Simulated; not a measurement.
# GaAs (F-43m): stress along the axis against strain, fitted and tested on a withheld row

System: GaAs (F-43m), 1 Ga and 1 As in the cell. From the study “GaAs (F-43m) under uniaxial strain along [001]”.

Method: DFT PBE, scalar-relativistic, plane waves, PAW; PAW set soft_1. Settings shared by all rows: cutoff 420 eV, 12×12×12 k-mesh, Gaussian occupations, smearing width 0.02 eV. At strain (%) 2, 3 and 4 the gap on the mesh is under 0.05 eV, where mesh and smearing no longer suit, so these members are left out. Only the zone centre was solved, so an instability at another wavevector cannot show here.

Stress is positive in compression; energies are extrapolated to zero smearing, and E0 is that at rest; members with a gap under 0.05 eV are left out; the edges not held and the atoms are relaxed in each cell; all runs use 12×12×12 k points and Gaussian smearing of 0.02 eV.

Results; the value marked ? is withheld:

| strain (%) | stress along the axis (GPa) |
| --- | --- |
| -4 | 2.805 |
| -3 | 2.144 |
| -2 | 1.454 |
| -1 | 0.739 |
| 0 | ? |
| 1 | -0.757 |

**Question.** What stress along the axis should the row at strain = 0 % hold? Fit a suitable law to the other rows.

**Law.** Hooke's law makes the stress proportional to the strain at first, and higher-order elasticity bends the line, so a parabola is fitted; stress is positive in compression. In symbols, σ = c0 + c1 x + c2 x², x in %, with stress along the axis in GPa.

**Fit.** Least squares on 5 rows gives c0 = 0.0037938, c1 = -0.74915 and c2 = -0.012139.

| strain (%) | computed | fit | computed − fit |
| --- | --- | --- | --- |
| -4 | 2.805 | 2.8062 | -0.0012 |
| -3 | 2.144 | 2.1420 | 0.0020 |
| -2 | 1.454 | 1.4535 | 0.0005 |
| -1 | 0.739 | 0.7408 | -0.0018 |
| 1 | -0.757 | -0.7575 | 0.0005 |

The slope at zero strain gives a Young’s modulus of −100 c1 = 74.9 GPa along [001].

**Prediction.** At strain = 0 % the law predicts 0.0038 GPa. The computed value is 0.001 GPa, 0.0028 below the prediction. The row lies between fitted rows, so this is an interpolation. The miss is 2.1 times the rms residual of the fit, 0.0014.

Wall times in the study that this comes from, which may hold more runs than are used here (PBE, GaAs, 2 atoms, k-mesh 12×12×12, cutoff 420 eV), all on 4 threads of Arm Neoverse V1, shared host:

| run | runs | wall time |
| --- | --- | --- |
| cell relaxation | 7 | 4.2 to 16 s each |
| DFPT phonons | 6 | 13 to 35 s each |

[Hosts, paths, dates, database ids (printed as entryN), source tags and the programs' standing remarks are cut or masked in the printed files.]
